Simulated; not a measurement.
# Cost against accuracy in the optics of KBr

Settings are changed, step by step, from a base run on KBr.

Program: an electronic-structure code. Level of theory: DFT, PBE, plane-wave PAW, default files, scalar-relativistic, independent-particle optical response without local fields. Results are calculated unless marked as measured.

This is a report of a sequence of runs, with most program output left out.

## 1. Set-up

The structure is cubic, space group Fm-3m (No. 225). Conventional cell: a = 6.600 Å, b = 6.600 Å, c = 6.600 Å, α = 90.00°, β = 90.00°, γ = 90.00°. Nearest to Br lie 6 K at 3.30 Å. K has 6 Br at 3.30 Å nearest. Farther neighbours and most contacts between anions are not listed.

## 2. Spectrum

The spectrum is a sum over vertical transitions between filled and empty bands at the fixed density, so many empty bands are needed.

Input file input.yaml:

```yaml
crystal:
  lattice:
    - [0.0, 3.3, 3.3]
    - [3.3, 0.0, 3.3]
    - [3.3, 3.3, 0.0]
  atoms:
    - { symbol: Br, position: [0.5, 0.5, 0.5] }
    - { symbol: K, position: [0.0, 0.0, 0.0] }
kpoints:
  mp_grid: { grid: [6, 6, 6] }
scf:
  occupations: { method: fixed }
hamiltonian:
  xc: pbe
  pseudopotentials: { kind: paw }
output:
  optics:
    e_range: [0, 40]
    de: 0.05
    sigma: 0.2
    nscf_kmesh: { grid: [8, 8, 8] }
    bands: auto
```

The run is started by

```sh
dft run input.yaml --threads 2 --pin off --max-ram 5120MiB --backend cpu --events-out ev --progress --plain --runs-dir out
```

Run time: 11 s. Hardware: 2 threads of Intel Xeon Platinum 8375C at 2.90GHz (Ice Lake), shared host; peak memory 0.58 GiB.

Read-outs, printed or worked out from the files:

* electronic dielectric constant ε∞, mean over x, y and z (by symmetry where fewer were run): 2.823
* absorption onset, first axis (α over 10⁴ cm⁻¹, or the direct gap if that lies higher): 4.435 eV
* main peak of Im epsilon, first axis: 9.237 eV
* centre of weight of the strongest loss peak in the window: 24.23 eV
* least direct gap on the mesh: 4.435 eV
* bands summed: 44
* spectra valid up to: 31.85 eV
* program's estimate of the k-sum error in Im epsilon: 0.05 %
* electrons in the f-sum: 13.41

The Im ε, any direction has structure finer than the step of the table below, so its rows give means over 1 eV, whole bins alone (the curve runs from 0 to 29.3 eV). Peaks (eV: height): 7.1: 4.82, 9.2: 4.86, 14.9: 2.03, 20.8: 2.22, 22.2: 1.80.

The Im ε, any direction by photon energy; means over each step:

```
photon energy (eV)  Im ε, any direction
                 3                    0
                 4               0.0243
                 5                0.579
                 6                 1.48
                 7                 4.21
                 8                 2.56
                 9                 3.67
                10                 3.10
                11                 1.08
                12                0.902
                13                0.594
                14                0.825
                15                 1.56
                16                0.609
                17                0.373
                18                0.954
                19                0.787
                20                 1.18
                21                 1.79
                22                 1.38
                23                0.830
                24                0.352
                25                0.347
                26                0.267
                27                0.115
                28                0.113
```

## 3. All-electron LAPW

An all-electron basis checks the pseudopotential approximation; it sums at mesh points, without interpolation.

This step: DFT, PBE, all-electron LAPW, scalar-relativistic, independent-particle optical response without local fields.

input.yaml, the sections that differ from step 2:

```yaml
hamiltonian:
  xc: pbe
  pseudopotentials: { kind: all_electron, lapw: {} }
output:
  optics:
    e_range: [0, 20]
    de: 0.05
    sigma: 0.2
    nscf_kmesh: { grid: [10, 10, 10] }
    bands: { spectra_wanted_up_to: 20 }
# crystal, kpoints, scf: as in step 2
```

Elapsed: 13 s, on 2 threads; peak memory 0.34 GiB.

This step gave:

| Property | Result |
| --- | --- |
| electronic dielectric constant ε∞, mean over x, y and z (by symmetry where fewer were run) | 2.818 |
| centre of weight of the strongest loss peak in the window | 11.33 eV |
| least direct gap on the mesh | 4.436 eV |
| bands summed | 60 |
| spectra valid up to | 35.74 eV |
| electrons in the f-sum | 14.24 |

The sum runs over mesh points 0.16 Å⁻¹ apart with no interpolation, so peaks are partly noise of the mesh and static values carry its error.

The runs together. Table of Im ε by photon energy; read off at these points:

```
photon energy (eV)  base run  all-electron LAPW
               3.0         0                  0
               4.0    1.5e-4             5.1e-4
               5.0     0.606              0.447
               6.0      1.19               1.47
               7.0      4.80               4.54
               8.0      2.49               2.53
               9.0      4.05               3.88
               9.2      4.86               4.90
              10.0      3.24               3.02
              11.0      1.00               1.01
              12.0     0.914              0.880
              13.0     0.579              0.552
              14.0     0.472              0.447
              15.0      1.92               1.96
              16.0     0.659              0.568
              17.0     0.294              0.288
              18.0      1.01              1.000
              19.0     0.812              0.843
              20.0      1.17               1.10
              20.8      2.22                  -
              21.0      1.95                  -
              22.0      1.55                  -
              22.2      1.80                  -
              23.0     0.828                  -
              24.0     0.308                  -
              25.0     0.301                  -
              26.0     0.205                  -
              27.0     0.114                  -
              28.0    0.0966                  -
              29.0     0.229                  -
```

ε∞ stays at 2.82 and the least direct gap stays at 4.44 eV, at about the same cost. This run lacks the estimate for the higher bands; the summed bands alone gave 2.82 in the other. Part of this change is the error of a sum at mesh points without interpolation, not the method.

## 4. Functional r2SCAN

Against step 2, at the same geometry, the functional and the cutoff change.

One rung up from the GGA: a meta-GGA.

This step: DFT, r2SCAN, plane-wave PAW, default files, scalar-relativistic, independent-particle optical response without local fields.

input.yaml, the sections that differ from step 3:

```yaml
hamiltonian:
  xc: r2scan
  pseudopotentials: { kind: paw }
output:
  optics:
    e_range: [0, 40]
    de: 0.05
    sigma: 0.2
    nscf_kmesh: { grid: [8, 8, 8] }
    bands: auto
# crystal, kpoints, scf: as in step 3
```

Total energies of two functionals don't compare. The cutoff isn't typed and follows the default for these files.

Run time: 17 s. Hardware: 2 threads; peak memory 0.73 GiB.

This step gave:

```
electronic dielectric constant ε∞, mean over x, y and z (by symmetry where fewer were run) : 2.639
absorption onset, first axis (α over 10⁴ cm⁻¹, or the direct gap if that lies higher)      : 5.077 eV
main peak of Im epsilon, first axis                                                        : 10.02 eV
centre of weight of the strongest loss peak in the window                                  : 25.31 eV
least direct gap on the mesh                                                               : 5.077 eV
bands summed                                                                               : 44
spectra valid up to                                                                        : 33.47 eV
electrons in the f-sum                                                                     : 14.12
```

The Im ε has structure finer than the step of the table below, so its rows give means over 1 eV, whole bins alone (the curve runs from 0 to 29.3 eV). Peaks (eV: height): base run 7.1: 4.82, 9.2: 4.86, 14.9: 2.03, 20.8: 2.22, 22.2: 1.80; functional r2SCAN 7.6: 4.51, 10.0: 4.76, 15.7: 1.94, 21.8: 2.11, 23.4: 1.81.

The runs together. Im ε against photon energy; means over each step:

```
photon energy (eV)  base run  functional r2SCAN
                 3         0                  0
                 4    0.0243                  0
                 5     0.579              0.139
                 6      1.48              0.701
                 7      4.21               2.63
                 8      2.56               3.52
                 9      3.67               1.93
                10      3.10               3.78
                11      1.08               2.63
                12     0.902              0.871
                13     0.594              0.944
                14     0.825              0.477
                15      1.56               1.08
                16     0.609               1.35
                17     0.373              0.532
                18     0.954              0.444
                19     0.787              0.949
                20      1.18              0.696
                21      1.79               1.06
                22      1.38               1.75
                23     0.830               1.29
                24     0.352              0.974
                25     0.347              0.421
                26     0.267              0.339
                27     0.115              0.301
                28     0.113              0.127
```

ε∞ goes from 2.82 to 2.64, the least direct gap goes from 4.44 to 5.08 eV, the onset goes from 4.44 to 5.08 eV and the main peak goes from 9.24 to 10.0 eV, at 1.5 times the base run's time.

## 5. Static response, r2SCAN

Perturbation theory gives the static response with local fields and the functional's kernel, and it needs no empty bands.

This step: DFT, r2SCAN, plane-wave PAW, default files, scalar-relativistic, static field response by perturbation theory with local fields.

input.yaml, the sections that differ from step 4:

```yaml
dielectric: {}
# crystal, kpoints, scf, hamiltonian: as in step 4
# output: removed
```

Elapsed: 8.6 s, on 2 threads; peak memory 0.98 GiB; 17 s of CPU time.

This step gave:

| Property | Result |
| --- | --- |
| electronic dielectric constant ε∞, mean over x, y and z (by symmetry where fewer were run) | 2.449 |

ε∞ with local fields:

```
2.45 0.00 0.00
0.00 2.45 0.00
0.00 0.00 2.45
```

Diagonal elements. Born, by row:

```
atom  Z*xx (e)  Z*yy (e)  Z*zz (e)
 Br1    -1.106    -1.106    -1.106
  K2     1.106     1.106     1.106
```

The ε∞ with local fields is isotropic, 2.45.

## 6. Settings drawn wide

A setting or two is moved away from the usual value to see whether the spectrum cares.

This step: DFT, PBE, plane-wave PAW, default files, scalar-relativistic, independent-particle optical response without local fields.

input.yaml, the sections that differ from step 5:

```yaml
scf:
  occupations: { method: fixed }
  mixing: { algorithm: broyden, beta: 0.2, ndim: 16 }
  convergence: { dr2_threshold: 1.0e-11 }
hamiltonian:
  xc: pbe
  pseudopotentials: { kind: paw }
output:
  optics:
    e_range: [0, 40]
    de: 0.05
    sigma: 0.2
    nscf_kmesh: { grid: [8, 8, 8] }
    bands: auto
# crystal, kpoints: as in step 5
# dielectric: removed
```

The job ended after 10 s (2 threads; peak memory 0.6 GiB).

This step gave:

* electronic dielectric constant ε∞, mean over x, y and z (by symmetry where fewer were run): 2.823
* absorption onset, first axis (α over 10⁴ cm⁻¹, or the direct gap if that lies higher): 4.435 eV
* main peak of Im epsilon, first axis: 9.237 eV
* centre of weight of the strongest loss peak in the window: 24.23 eV
* least direct gap on the mesh: 4.435 eV
* spectra valid up to: 31.85 eV
* electrons in the f-sum: 13.41

The Im ε has structure finer than the step of the table below, so its rows give means over 1 eV, whole bins alone (the curve runs from 0 to 29.3 eV). Peaks (eV: height): base run 7.1: 4.82, 9.2: 4.86, 14.9: 2.03, 20.8: 2.22, 22.2: 1.80; settings drawn wide 7.1: 4.82, 9.2: 4.86, 14.9: 2.03, 20.8: 2.22, 22.2: 1.80.

The runs together. Im ε against photon energy; means over each step:

```
photon energy (eV)  base run  settings drawn wide
                 3         0                    0
                 4    0.0243               0.0243
                 5     0.579                0.579
                 6      1.48                 1.48
                 7      4.21                 4.21
                 8      2.56                 2.56
                 9      3.67                 3.67
                10      3.10                 3.10
                11      1.08                 1.08
                12     0.902                0.902
                13     0.594                0.594
                14     0.825                0.825
                15      1.56                 1.56
                16     0.609                0.609
                17     0.373                0.373
                18     0.954                0.954
                19     0.787                0.787
                20      1.18                 1.18
                21      1.79                 1.79
                22      1.38                 1.38
                23     0.830                0.830
                24     0.352                0.352
                25     0.347                0.347
                26     0.267                0.267
                27     0.115                0.115
                28     0.113                0.113
```

ε∞ stays at 2.82, the least direct gap stays at 4.44 eV, the onset stays at 4.44 eV and the main peak stays at 9.24 eV, at about the same cost.

## 7. Settings drawn wide

Against step 2, at the same geometry, the k-mesh changes.

input.yaml, the sections that differ from step 6:

```yaml
kpoints:
  mp_grid: { grid: [8, 8, 8] }
scf:
  occupations: { method: fixed }
# crystal, hamiltonian, output: as in step 6
```

Run time: 9.5 s. Hardware: 2 threads; peak memory 0.59 GiB; 18 s of CPU time.

The Im ε has structure finer than the step of the table below, so its rows give means over 1 eV, whole bins alone (the curve runs from 0 to 29.3 eV). Peaks (eV: height): base run 7.1: 4.82, 9.2: 4.86, 14.9: 2.03, 20.8: 2.22, 22.2: 1.80; settings drawn wide 7.1: 4.82, 9.2: 4.86, 14.9: 2.03, 20.8: 2.22, 22.2: 1.80.

The runs together. The Im ε by photon energy; means over each step:

```
photon energy (eV)  base run  settings drawn wide
                 3         0                    0
                 4    0.0243               0.0243
                 5     0.579                0.579
                 6      1.48                 1.48
                 7      4.21                 4.21
                 8      2.56                 2.56
                 9      3.67                 3.67
                10      3.10                 3.10
                11      1.08                 1.08
                12     0.902                0.902
                13     0.594                0.594
                14     0.825                0.825
                15      1.56                 1.56
                16     0.609                0.609
                17     0.373                0.373
                18     0.954                0.955
                19     0.787                0.787
                20      1.18                 1.18
                21      1.79                 1.79
                22      1.38                 1.38
                23     0.830                0.830
                24     0.352                0.352
                25     0.347                0.347
                26     0.267                0.267
                27     0.115                0.115
                28     0.113                0.113
```

ε∞ stays at 2.82, the least direct gap stays at 4.44 eV, the onset stays at 4.44 eV and the main peak stays at 9.24 eV, at about the same cost.

## 8. Runs side by side

Missteps, static runs and runs along another axis are left out of this table.

Times are for 2 threads of Intel Xeon Platinum 8375C at 2.90GHz (Ice Lake), shared host. The series side by side:

```
no.                                  run  electronic dielectric constant ε∞, mean over x, y and z (by symmetry where fewer were run)  least direct gap on the mesh (eV)   time  memory (GiB)
  1                             spectrum                                                                                       2.823                              4.435   11 s          0.58
  2  all-electron LAPW (k not converged)                                                                                       2.818                              4.436   13 s          0.34
  3                    functional r2SCAN                                                                                       2.639                              5.077   17 s          0.73
  4                  settings drawn wide                                                                                       2.823                              4.435   10 s           0.6
  5                  settings drawn wide                                                                                       2.823                              4.435  9.5 s          0.59
```

## 9. Summary of results

* electronic dielectric constant ε∞, mean over x, y and z (by symmetry where fewer were run) (independent particles): 2.82
* absorption onset, first axis (α over 10⁴ cm⁻¹, or the direct gap if that lies higher): 4.44 eV
* main peak of Im epsilon, first axis: 9.24 eV
* centre of weight of the strongest loss peak in the window, first axis: 24.2 eV
* electronic dielectric constant ε∞, mean over x, y and z (by symmetry where fewer were run) (static response, r2SCAN): 2.45

In words: ε∞ moves most in “functional r2SCAN” (-7 %). It changes by under 1 % in “all-electron LAPW”, “settings drawn wide” and “settings drawn wide”. Lines 0.2 eV wide carry a tail of absorption under the direct gap, past the threshold already at 4.38 eV. Across the runs of step 8 the electronic dielectric constant ε∞, mean over x, y and z (by symmetry where fewer were run) runs from 2.64 (functional r2SCAN) to 2.82 (settings drawn wide (4)), while the wall time spans a factor of 1.8. In the base spectrum excitons and phonon-assisted transitions are missing, and so are local fields; PBE gaps are as a rule too small, which pulls the onset down and ε∞ up. In the base run ε includes the program's bounded estimate of what the bands above those summed add.

[Logs are printed without paths, hosts, clocks, repeated set-up lines and the standing remarks that a program may print on its own settings, such as how far it seeks lower states.]

[Hosts, paths, dates, database ids (printed as entryN), source tags and the programs' standing remarks are cut or masked in the printed files.]
